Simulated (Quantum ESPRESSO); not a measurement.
# Core-hole calculation of the O K edge in LaTiO3 (Pm-3m), part 2 of 3

Aim: the near-edge shape at the O K edge of LaTiO3 (Pm-3m), and what the core hole does to it.

Quantum ESPRESSO 7.5; X-ray absorption near-edge structure, plane-wave PAW PBEsol, one-electron final states by a Lanczos continued fraction.

So far. Step 2 (The field without a hole): The mesh shows no gap, so the system is treated as a metal and the core electron is put at the Fermi level (neutral cell). Step 3 (Spectrum without a core hole, O atom 3): Main maxima below 24 eV (height): 1.6 eV (1.58), 4.2 eV (2.12), 10.6 eV (0.80), 13.8 eV (1.53), 17.0 eV (0.82) and 18.8 eV (0.93).

### Step 6. The atom with a core hole

Level of this step: all-electron atom with a core hole and its PAW potential, PBEsol, scalar-relativistic (Quantum ESPRESSO).

The frozen core must hold the hole, so the absorber gets a data set of its own.

File O.pbesol-n-kjpaw-1sch.ld1.in:

```
&input
   title='O', zed=8., rel=1, iswitch=3, dft='PBESOL',
   config='1s1 2s2 2p5'
/
&inputp
   file_pseudopw='O.pbesol-n-kjpaw-1sch.UPF', author='',
   lpaw=.true.,
   pseudotype=3,
   lloc=-1,
   rcloc=1.1,
   which_augfun='PSQ',
   rmatch_augfun_nc=.true.,
   nlcc=.true.,
   new_core_ps=.true.,
   rcore=0.7,
   tm=.true.,
   zval=7,
   lgipaw_reconstruction=.true., use_paw_as_gipaw=.true.
/
4
2S  1  0  2.00  0.00  1.00  1.30  0.0
2S  1  0  0.00  1.00  1.00  1.30  0.0
2P  2  1  5.00  0.00  0.90  1.35  0.0
2P  2  1  0.00  0.05  0.90  1.35  0.0
```

Command:

```console
> ld1.x < O.pbesol-n-kjpaw-1sch.ld1.in > O.pbesol-n-kjpaw-1sch.ld1.out
```

The program printed:

```text
     [... banner and references ...]
PAW data will be used for GIPAW calculation
     --------------------------- All-electron run ----------------------------

     O
     scalar relativistic calculation

     atomic number is  8.00
     dft =PBESOL   lsd =0 sic =0 latt =0  beta=0.20 tr2=1.0E-14
     Exchange-correlation= PBESOL
                           (   1   4  10   8   0   0   0)
     mesh =1095 r(mesh) =  99.04343 a.u. xmin = -7.00 dx = 0.01250
     1 Ry =  13.60569312 eV, c = 137.03599908

     n l     nl                  e(Ry)          e(Ha)          e(eV)
     1 0     1S 1( 1.00)       -42.0918       -21.0459      -572.6886
     2 0     2S 1( 2.00)        -1.9341        -0.9671       -26.3152
     2 1     2P 1( 5.00)        -0.8492        -0.4246       -11.5534

     final scf error:  8.2E-15 reached in  21 iterations

     Etot =    -110.333738 Ry,     -55.166869 Ha,   -1501.166978 eV

     Ekin =     109.962805 Ry,      54.981402 Ha,    1496.120179 eV
     Encl =    -271.267939 Ry,    -135.633970 Ha,   -3690.788338 eV
     Eh   =      64.057535 Ry,      32.028767 Ha,     871.547163 eV
     Exc  =     -13.086138 Ry,      -6.543069 Ha,    -178.045982 eV

     normalization and overlap integrals

     s(1S/1S) =  1.000000  <r> =   0.1927  <r2> =    0.0500  r(max) =   0.1266
     s(1S/2S) = -0.000242
     s(2S/2S) =  1.000000  <r> =   1.0681  <r2> =    1.3914  r(max) =   0.8151
     s(2P/2P) =  1.000000  <r> =   1.0976  <r2> =    1.6046  r(max) =   0.7104

     ------------------------ End of All-electron run ------------------------

     --------------------- Generating PAW atomic setup --------------------

      Generating local potential from pseudized AE potential:
      Matching radius rcloc =   1.1000

[...]
(   1   4  10   8   0   0   0)
     mesh =1095 r(mesh) =  99.04343 a.u. xmin = -7.00 dx = 0.01250
     1 Ry =  13.60569312 eV, c = 137.03599908

     n l     nl                  e(Ry)          e(Ha)          e(eV)
[...]
final scf error:  8.2E-15 reached in  21 iterations

     Etot =    -110.333738 Ry,     -55.166869 Ha,   -1501.166978 eV

     Ekin =     109.962805 Ry,      54.981402 Ha,    1496.120179 eV
     Encl =    -271.267939 Ry,    -135.633970 Ha,   -3690.788338 eV
     Eh   =      64.057535 Ry,      32.028767 Ha,     871.547163 eV
     Exc  =     -13.086138 Ry,      -6.543069 Ha,    -178.045982 eV

     normalization and overlap integrals

     s(1S/1S) =  1.000000  <r> =   0.1927  <r2> =    0.0500  r(max) =   0.1266
     s(1S/2S) = -0.000242
     s(2S/2S) =  1.000000  <r> =   1.0681  <r2> =    1.3914  r(max) =   0.8151
     s(2P/2P) =  1.000000  <r> =   1.0976  <r2> =    1.6046  r(max) =   0.7104

     ------------------------ End of All-electron run ------------------------

     ---------------------- Testing the pseudopotential ----------------------

     O
     scalar relativistic calculation

     atomic number is  8.00   valence charge is  7.00
     dft = SLA  PW   PSX  PSC   lsd =0 sic =0 latt =0  beta=0.20 tr2=1.0E-14
     mesh =1095 r(mesh) =  99.04343 xmin = -7.00 dx = 0.01250

     n l     nl             e AE (Ry)        e PS (Ry)    De AE-PS (Ry)
     1 0     2S   1( 2.00)       -1.93413       -1.93414        0.00000
     2 1     2P   1( 5.00)       -0.84916       -0.84916        0.00001

     eps = 5.7E-15  iter =  4

     Etot =    -110.333738 Ry,     -55.166869 Ha,   -1501.166978 eV
     Etotps =   -51.199817 Ry,     -25.599909 Ha,    -696.609003 eV

     Ekin =      48.281940 Ry,      24.140970 Ha,     656.909256 eV
     Encl =    -128.188769 Ry,     -64.094385 Ha,   -1744.097059 eV
     Ehrt =      41.793146 Ry,      20.896573 Ha,     568.624721 eV
     Ecxc =     -13.086134 Ry,      -6.543067 Ha,    -178.045921 eV
     (Ecc =      -0.074215 Ry,      -0.037107 Ha,      -1.009745 eV)

     ---------------------- End of pseudopotential test ----------------------
```

Wall time 0.82 s (1 MPI rank of Intel Xeon 6975P-C (Granite Rapids), shared host); peak memory 0.12 GiB.

Removing the core electron and adding it to the valence shell costs the free atom 532.9 eV.

### Step 7. Supercell with XCH, O atom 3

The holes are 5.5 Å apart. The excited electron is kept in the cell, where it fills the lowest empty states and screens the hole.

File scf.in:

```
&control
   calculation='scf', prefix='x', pseudo_dir='../pp', outdir='tmp', tprnfor=.true.
/
&system
   ibrav=0, nat=10, ntyp=4, nbnd=51
   ecutwfc=75, ecutrho=560
   occupations='smearing', smearing='mv', degauss=0.015
/
&electrons
   conv_thr=1.0e-07, electron_maxstep=120
   mixing_beta=0.5
/
ATOMIC_SPECIES
La 1.0 La.pbesol-spfn-kjpaw.UPF
Ti 1.0 Ti.pbesol-spn-kjpaw.UPF
O0 1.0 O.pbesol-n-kjpaw-1sch.UPF
O 1.0 O.pbesol-n-kjpaw.UPF
CELL_PARAMETERS angstrom
  3.92000000 0.00000000 3.92000000
  0.00000000 3.92000000 3.92000000
  -3.92000000 0.00000000 3.92000000
ATOMIC_POSITIONS crystal
La   0.00000000 0.00000000 0.00000000
La   0.50000000 0.00000000 0.50000000
Ti   0.25000000 0.50000000 0.75000000
Ti   0.75000000 0.50000000 0.25000000
O0   0.50000000 0.00000000 0.00000000
O    0.00000000 0.00000000 0.50000000
O    0.00000000 0.50000000 0.00000000
O    0.50000000 0.50000000 0.50000000
O    0.00000000 0.50000000 0.50000000
O    0.50000000 0.50000000 0.00000000
K_POINTS automatic
7 7 7 0 0 0
```

Command:

```console
> OMP_NUM_THREADS=1 mpirun --oversubscribe --bind-to none -np 4 pw.x -nk 4 -in scf.in > scf.out
```

The program printed:

```text
     [... banner and references ...]
[banner, memory and clock lines left out]
using ibrav=0 with symmetry is DISCOURAGED, use correct ibrav instead

     G-vector sticks info

     bravais-lattice index     =            0
     lattice parameter (alat)  =      10.4761  a.u.
     unit-cell volume          =     812.9892 (a.u.)^3
     number of atoms/cell      =           10
     number of atomic types    =            4
     number of electrons       =        83.00
     number of Kohn-Sham states=           51
     kinetic-energy cutoff     =      75.0000  Ry
     charge density cutoff     =     560.0000  Ry
     scf convergence threshold =      1.0E-07
     mixing beta               =       0.5000
     number of iterations used =            8  plain     mixing
     Exchange-correlation= SLA  PW   PSX  PSC
                           (   1   4  10   8   0   0   0)

     celldm(1)=  10.476107  celldm(2)=   0.000000  celldm(3)=   0.000000
     celldm(4)=   0.000000  celldm(5)=   0.000000  celldm(6)=   0.000000

     crystal axes: (cart. coord. in units of alat)
               a(1) = (   0.707107   0.000000   0.707107 )
               a(2) = (   0.000000   0.707107   0.707107 )
               a(3) = (  -0.707107   0.000000   0.707107 )

     reciprocal axes: (cart. coord. in units 2 pi/alat)
               b(1) = (  0.707107 -0.707107  0.707107 )
               b(2) = (  0.000000  1.414214 -0.000000 )
               b(3) = ( -0.707107 -0.707107  0.707107 )

     PseudoPot. #1 for La:     Pseudo is Projector augmented-wave + core cor, Zval = 11.0

     PseudoPot. #2 for Ti:     Pseudo is Projector augmented-wave + core cor, Zval = 12.0

[...]
Davidson diagonalization with overlap
     ethr =  2.84E-10,  avg # of iterations = 11.6

     End of self-consistent calculation

          k = 0.0000 0.0000 0.0000 (  8873 PWs)   bands (ev):

   -42.1460 -42.1402 -18.8538 -18.7238 -18.7138 -18.7138 -18.6262 -18.6262
   -18.3531 -18.1919  -9.1205  -5.0099  -4.3383  -4.0493  -3.9736  -3.9736
    -2.5865  -2.5865  -2.4254  -1.9929  -1.9929  -1.9169   4.6829   5.7248
     5.7248   7.7864   8.4075   8.8396   9.1021   9.1930   9.1930   9.8046
     9.8046  10.3812  11.0149  11.1158  11.1158  11.7226  11.8066  11.8066
    14.6918  14.6918  14.7580  15.0947  15.1025  16.5919  16.5921  16.6259
    16.6903  16.8215  16.9027

     [... bands of 39 further k-points ...]

     the Fermi energy is    15.7132 ev

!    total energy              =   -1525.57392508 Ry
     total all-electron energy =    -38234.448312 Ry
     estimated scf accuracy    <       0.00000005 Ry
     smearing contrib. (-TS)   =      -0.00087208 Ry
     internal energy E=F+TS    =   -1525.57305300 Ry

     The total energy is F=E-TS. E is the sum of the following terms:
     one-electron contribution =    -129.07313804 Ry
     hartree contribution      =     123.56939211 Ry
     xc contribution           =    -228.31603382 Ry
     ewald contribution        =    -459.16603245 Ry
     one-center paw contrib.   =    -832.58724080 Ry

     convergence has been achieved in  18 iterations

     Forces acting on atoms (cartesian axes, Ry/au):

     atom    1 type  1   force =    -0.00000000    0.00000000   -0.00000000
     atom    2 type  1   force =     0.00000000    0.00000000   -0.00000000
     atom    3 type  2   force =     0.00000000    0.10057091    0.00000000
[...]
atom    9 type  4   force =    -0.00000000   -0.00000000    0.00000000
     atom   10 type  4   force =    -0.00000000   -0.00000000   -0.00000000

     Total force =     0.142229     Total SCF correction =     0.000121

     XML data file, charge density, pseudopotentials, collected wavefunctions
```

Run time: 3.1 min. Hardware: 4 MPI ranks; peak memory 0.67 GiB.

Energy with the hole: -520206.171 eV, cores included.

### Step 8. Spectrum with XCH, O atom 3

The Lanczos recursion gives the spectrum without computing empty bands; each polarisation needs a run of its own on the full k mesh. xe0 is set between filled and empty states, and states below it are cut, here at the Fermi level, which holds the excited electron. The file of filecore holds the core orbital, taken from the hole-free data set.

File xspectra.in:

```
&input_xspectra
   calculation='xanes_dipole', edge='K'
   prefix='x', outdir='tmp', xiabs=3, xe0=15.7132
   xonly_plot=.false., x_save_file='xanes.sav'
   xniter=3000, xcheck_conv=20, xerror=0.005
   xcoordcrys=.false., xepsilon(1)=1, xepsilon(2)=0, xepsilon(3)=0
/
&plot
   xnepoint=413, xemin=-10, xemax=45, terminator=.true., cut_occ_states=.true.
   xgamma=0.4
/
&pseudos
   filecore='../O.wfc'
/
&cut_occ
   cut_desmooth=0.1, cut_stepl=0.05, cut_stepu=0.05, cut_ierror=1e-5
/
8 8 8 0 0 0
```

xspectra_1.in, as its differences from xspectra.in of step 8:

```diff
@@ -5,3 +5,3 @@
    xniter=3000, xcheck_conv=20, xerror=0.005
-   xcoordcrys=.false., xepsilon(1)=1, xepsilon(2)=0, xepsilon(3)=0
+   xcoordcrys=.false., xepsilon(1)=0, xepsilon(2)=1, xepsilon(3)=0
 /
```

Command:

```console
> OMP_NUM_THREADS=1 mpirun --oversubscribe --bind-to none -np 4 xspectra.x -nk 4 -in xspectra.in > xspectra.out
```

The program printed:

```text
     [... banner and references ...]
Reading input_file

     calculation: xanes_dipole

     xepsilon  [cartesian coordinates]:   1.000000   0.000000   0.000000

     xonly_plot: FALSE
        => complete calculation: Lanczos + spectrum plot

     filecore (core-wavefunction file): ../O.wfc

     main plot parameters:
        cut_occ_states: TRUE
        gamma_mode:  constant
        -> using xgamma [eV]:  0.40
        xemin [eV]: -10.00
        xemax [eV]:  45.00
        xnepoint:  413
        xe0 [eV]:  15.713200 (energy zero read in input file)

     WARNING: variable ef_r is obsolete

                      Reading SCF save directory: x.save

     tmp/x.save/

     Exchange-correlation= PBESOL
                           (   1   4  10   8   0   0   0)

     G-vector sticks info

                           Getting the Fermi energy

     From SCF save directory:
        ehomo [eV]:   16.0766 (highest occupied level)
        elumo [eV]:   16.0803 (lowest occupied level)
        ef    [eV]:   16.0766

     -> ef (in eV) will be written in x_save_file

                           Energy zero of the spectrum

     -> ef will NOT be used as energy zero of the spectrum
       (because xe0 read in input file)

     G-vector sticks info

     bravais-lattice index     =            0
     lattice parameter (alat)  =      10.4761  a.u.
     unit-cell volume          =     812.9892 (a.u.)^3
     number of atoms/cell      =           10
     number of atomic types    =            4
     number of electrons       =        83.00
     number of Kohn-Sham states=           51
     kinetic-energy cutoff     =      75.0000  Ry
     charge density cutoff     =     560.0000  Ry
     Exchange-correlation= PBESOL
                           (   1   4  10   8   0   0   0)

     celldm(1)=  10.476107  celldm(2)=   0.000000  celldm(3)=   0.000000
     celldm(4)=   0.000000  celldm(5)=   0.000000  celldm(6)=   0.000000

     crystal axes: (cart. coord. in units of alat)
               a(1) = (   0.707107   0.000000   0.707107 )
               a(2) = (   0.000000   0.707107   0.707107 )
               a(3) = (  -0.707107   0.000000   0.707107 )

     reciprocal axes: (cart. coord. in units 2 pi/alat)
               b(1) = (  0.707107 -0.707107  0.707107 )
               b(2) = (  0.000000  1.414214 -0.000000 )
               b(3) = ( -0.707107 -0.707107  0.707107 )

     PseudoPot. #1 for La:     Pseudo is Projector augmented-wave + core cor, Zval = 11.0

     PseudoPot. #2 for Ti:     Pseudo is Projector augmented-wave + core cor, Zval = 12.0

     ../pp/O.pbesol-n-kjpaw-1sch.UPF
     Pseudo is Projector augmented-wave + core cor, Zval =  7.0
     Shape of augmentation charge: PSQ
     Using radial grid of 1095 points,  4 beta functions with:
                l(1) =   0
                l(2) =   0
                l(3) =   1
                l(4) =   1
     Q(r) pseudized with 0 coefficients

     ../pp/O.pbesol-n-kjpaw.UPF
     Pseudo is Projector augmented-wave + core cor, Zval =  6.0
     Shape of augmentation charge: PSQ
     Using radial grid of 1095 points,  4 beta functions with:
                l(1) =   0
                l(2) =   0
                l(3) =   1
                l(4) =   1
     Q(r) pseudized with 0 coefficients

     atomic species   valence    mass     pseudopotential
     La               11.00     1.00000     La( 1.00)
     Ti               12.00     1.00000     Ti( 1.00)
     O0                7.00     1.00000     O ( 1.00)
     O                 6.00     1.00000     O ( 1.00)

     16 Sym. Ops., with inversion, found

   Cartesian axes

     site n.     atom                  positions (alat units)
         1        La     tau(   1) = (   0.0000000   0.0000000   0.0000000  )
         2        La     tau(   2) = (   0.0000000   0.0000000   0.7071068  )
         3        Ti     tau(   3) = (  -0.3535534   0.3535534   1.0606602  )
         4        Ti     tau(   4) = (   0.3535534   0.3535534   1.0606602  )
         5        O0     tau(   5) = (   0.3535534   0.0000000   0.3535534  )
[...]
8        O      tau(   8) = (   0.0000000   0.3535534   1.0606602  )
         9        O      tau(   9) = (  -0.3535534   0.3535534   0.7071068  )
        10        O      tau(  10) = (   0.3535534   0.3535534   0.7071068  )

     number of k points=   512  Marzari-Vanderbilt smearing, width (Ry)=  0.0150

     Number of k-points >= 100: set verbosity='high' to print them.

     Dense  grid:   182015 G-vectors     FFT dimensions: (  80,  80,  80)

     Smooth grid:    71297 G-vectors     FFT dimensions: (  60,  60,  60)

     The potential is recalculated from file :
     tmp/x.save/charge-density

     Starting wfcs are   84 atomic wfcs
     Checking if some PAW data can be deallocated...

               Reading core wavefunction file for the absorbing atom

     ../O.wfc successfully read

                              Attributing the PAW radii
                     for the absorbing atom [units: Bohr radius]

        PAW proj 1: r_paw(l= 0)= 1.95  (1.5*r_cut)
        PAW proj 2: r_paw(l= 0)= 1.95  (1.5*r_cut)
        PAW proj 3: r_paw(l= 1)= 2.03  (1.5*r_cut)
        PAW proj 4: r_paw(l= 1)= 2.03  (1.5*r_cut)

        NB: The calculation will not necessary use all these r_paw values.
            - For a edge in the electric-dipole approximation,
              only the r_paw(l=1) values are used.
            - For a K edge in the electric-quadrupole approximation,
              only the r_paw(l=2) values are used.

            - For a L2 or L3 edge in the electric-quadrupole approximation,

              all projectors (s, p and d) are used.

     init_gipaw_1: projectors nearly linearly dependent:
     ntyp =  2, l/n1/n2 =  2 2 1  0.99150208

                          Starting XANES calculation
                     in the electric dipole approximation

     Method of calculation based on the Lanczos recursion algorithm
        - STEP 1: Construction of a kpoint-dependent Lanczos basis,
          in which the Hamiltonian is tridiagonal (each 'iter'
          corresponds to the calculation of one more Lanczos vector)
        - STEP 2: Calculation of the cross-section as a continued fraction
          averaged over the k-points.

     ... Begin STEP 1 ...

        Radial transition matrix element(s) used in the calculation of the
        initial vector of the Lanczos basis (|tilde{phi}_abs> normalized)
        | For PAW proj. (l=1) #1: radial matrix element =   0.159558625
        | For PAW proj. (l=1) #2: radial matrix element =   0.204266769

NB: the   128 k-point are not all listed below because npool=  4
        |-------------------------------------------------------------
        ! k-point #     1:  ( 0.0000,  0.0000,  0.0000),  0.0039,   1
        |-------------------------------------------------------------
 okvan= T
        |   Norm of the initial Lanczos vector: 0.11070823E+00
        |   Estimated error at iter     20:   1.00556646
        |   Estimated error at iter     40:   0.21720097
        |   Estimated error at iter     60:   0.29298908
        |   Estimated error at iter     80:   0.13126149
        |   Estimated error at iter    100:   0.15957548
[...]
!   => CONVERGED at iter    180 with error=  0.00084306
        |-------------------------------------------------------------
        ! k-point #     2:  (-0.0884, -0.0884,  0.0884),  0.0039,   1
        |-------------------------------------------------------------
 okvan= T
        |   Norm of the initial Lanczos vector: 0.11070827E+00
[...]
!   => CONVERGED at iter    420 with error=  0.00437328
        |-------------------------------------------------------------
     [... 125 further k-points ...]
        ! k-point #   128:  (-0.5303,  0.5303,  0.7071),  0.0039,   1
        |-------------------------------------------------------------
 okvan= T
        |   Norm of the initial Lanczos vector: 0.11070825E+00
[...]
|   Estimated error at iter    320:   0.01208551
        |   Estimated error at iter    340:   0.00619080
        |   Estimated error at iter    360:   0.01489786
        !   => CONVERGED at iter    380 with error=  0.00127540

     Results of STEP 1 successfully written in x_save_file
     x_save_file name:
     ->  xanes.sav
     x_save_file version:  2

     ... End STEP 1 ...

     ... Begin STEP 2 ...

     The spectrum is calculated using the following parameters:
        xe0 [eV]:   15.7132
        the occupied states are elimintate from the spectrum
        xemin [eV]: -10.00
        xemax [eV]:  45.00
        xnepoint:  413
        constant broadening parameter [eV]:    0.400
        Core level energy [eV]:  -543.1
         (from electron binding energy of neutral atoms in X-ray data booklet)

     Cross-section successfully written in xanes.dat

     ... End STEP 2 ...

                                END JOB XSpectra
```

Wall time 12 min (4 MPI ranks); peak memory 0.53 GiB; 48 min of CPU time.

The O K spectrum, O atom 3, excited-electron core hole (neutral cell) (energy from the energy zero of the input (xe0, at the border of filled and empty states); intensity scaled to a mean of 1 over the first 20 eV; the points at xe0, where the cut of filled states can leave a spike, are interpolated):

```csv
E (eV),intensity
-2.0,0.09
-1.5,0.13
-1.0,0.21
-0.5,0.40
0.0,1.05
0.5,1.61
1.0,1.54
1.5,1.40
2.0,1.46
2.5,1.84
3.0,1.86
3.5,1.58
4.0,1.20
4.5,0.99
5.0,0.91
5.5,0.69
6.0,0.47
6.5,0.43
7.0,0.48
7.5,0.60
8.0,0.63
8.5,0.63
9.0,0.72
9.5,0.91
10.0,1.11
10.5,1.29
11.0,1.45
11.5,1.55
12.0,1.51
12.5,1.28
13.0,1.33
13.5,1.25
14.0,0.89
14.5,0.62
15.0,0.54
15.5,0.56
16.0,0.63
16.5,0.69
17.0,0.64
17.5,0.66
18.0,0.87
18.5,0.90
19.0,0.74
19.5,0.64
20.0,0.61
20.5,0.59
21.0,0.50
21.5,0.43
22.0,0.40
22.5,0.35
23.0,0.34
23.5,0.37
24.0,0.40
24.5,0.40
25.0,0.42
25.5,0.50
26.0,0.58
26.5,0.67
27.0,0.84
27.5,0.98
28.0,1.05
28.5,1.02
29.0,0.91
29.5,0.81
30.0,0.83
30.5,0.88
31.0,0.86
31.5,0.79
32.0,0.79
```

Main maxima below 24 eV (height): 0.5 eV (1.61), 2.7 eV (1.89), 11.8 eV (1.58), 13.2 eV (1.35), 16.4 eV (0.70) and 18.3 eV (0.93). 

The total-energy difference is 537.44 eV. One term is added: -8.91 eV, since the hole is spin-paired here and a spin-polarised one costs that much less in the free atom (computed apart). The photon energy is then 528.53 eV. The functional leaves an error in such absolute values: in the free atom PBEsol prices this hole 2.1 eV below PBE (computed apart), and PBE is itself good to a few eV.

[end of part 2 of 3]

[Banner, clock and machine lines of the logs are left out without a mark of their own.]

[Logs are printed without paths, hosts, clocks, repeated set-up lines and the standing remarks that a program may print on its own settings, such as how far it seeks lower states.]

[Hosts, paths, dates, database ids (printed as entryN), source tags and the programs' standing remarks are cut or masked in the printed files.]

[Lists of maxima count a maximum above −3 eV only where it reaches 4 % of the highest in the window and stands out from its surroundings by 2 % of it (1.5 % where it reaches 55 %); shoulders and weaker maxima are passed over, and of the rest the first, up to two pre-edge ones and the few strongest are named.]
